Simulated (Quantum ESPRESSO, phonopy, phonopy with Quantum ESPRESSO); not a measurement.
Entries from a set of simulations; values are calculated unless marked as measured.

LiBr (Fm-3m): phonons against volume. The structure is cubic, space group Fm-3m (No. 225). Conventional cell: a = 5.310 Å, b = 5.310 Å, c = 5.310 Å, α = 90.00°, β = 90.00°, γ = 90.00°. Li has 6 Br at 2.65 Å nearest. Nearest to Br lie 6 Li at 2.65 Å. Farther neighbours and most contacts between anions are not listed. The calculation used DFT LDA, scalar-relativistic, plane waves, PseudoDojo norm-conserving pseudopotentials in Quantum ESPRESSO 7.5, phonopy with Quantum ESPRESSO 4.10.0 / 7.5 and phonopy 4.10.0, with cutoff 74 Ry, 6×6×6 k-mesh, fixed occupations, 2×2×2 supercell, supercell k mesh 3×3×3, displacement 0.02 Å in one of its runs. The volume expansion coefficient at 300 K is 160.7 1e-6/K, the isothermal bulk modulus at 300 K is 25.38 GPa and the C_P at 300 K is 25.93 J/mol-atom/K. The Grüneisen parameter at 300 K is 2.038 and the mean mode Grüneisen parameter at 300 K is 1.84. Near room temperature LiBr expands by 161 × 10⁻⁶/K in volume by LDA, with C_P = 25.9 J/(mol K) per mole of atoms and B_T = 25.4 GPa. The q-mesh is coarse, and the expansion can converge slowly with it.

Measured cost of this study's runs, whether or not they are used above (LDA, LiBr, cutoff 74 Ry), on shared hosts:

| program | run | atoms | k-mesh | supercell | hardware | runs | wall time |
| --- | --- | --- | --- | --- | --- | --- | --- |
| Quantum ESPRESSO's pw.x | SCF | 2 | 6×6×6 | – | 8 MPI ranks of Arm Neoverse V1 | 1 | 2 s |
| Quantum ESPRESSO's pw.x | cell relaxation | 2 | 8×8×8 | – | 8 MPI ranks of Arm Neoverse V1 | 1 | 15 s |
| Quantum ESPRESSO's pw.x | SCF | 2 | 8×8×8 | – | 8 MPI ranks of Arm Neoverse V1 | 6 | 2.2 to 3 s each |
| Quantum ESPRESSO's ph.x | phonons by linear response | 2 | 8×8×8 | – | 8 MPI ranks of Arm Neoverse V1 | 6 | 27 to 32 s each |
| Quantum ESPRESSO's pw.x | SCF | 16 in the unit cell | 3×3×3 | 2×2×2 | 4 MPI ranks of Arm Neoverse V1 | 7 | 62 to 71 s each |

Each time is that of one step. Some steps read the files of earlier runs, which need not all be listed here.

[Hosts, paths, dates, database ids (printed as entryN), source tags and the programs' standing remarks are cut or masked in the printed files.]

[A step with changed settings may run another functional than the one named; its input shows which.]
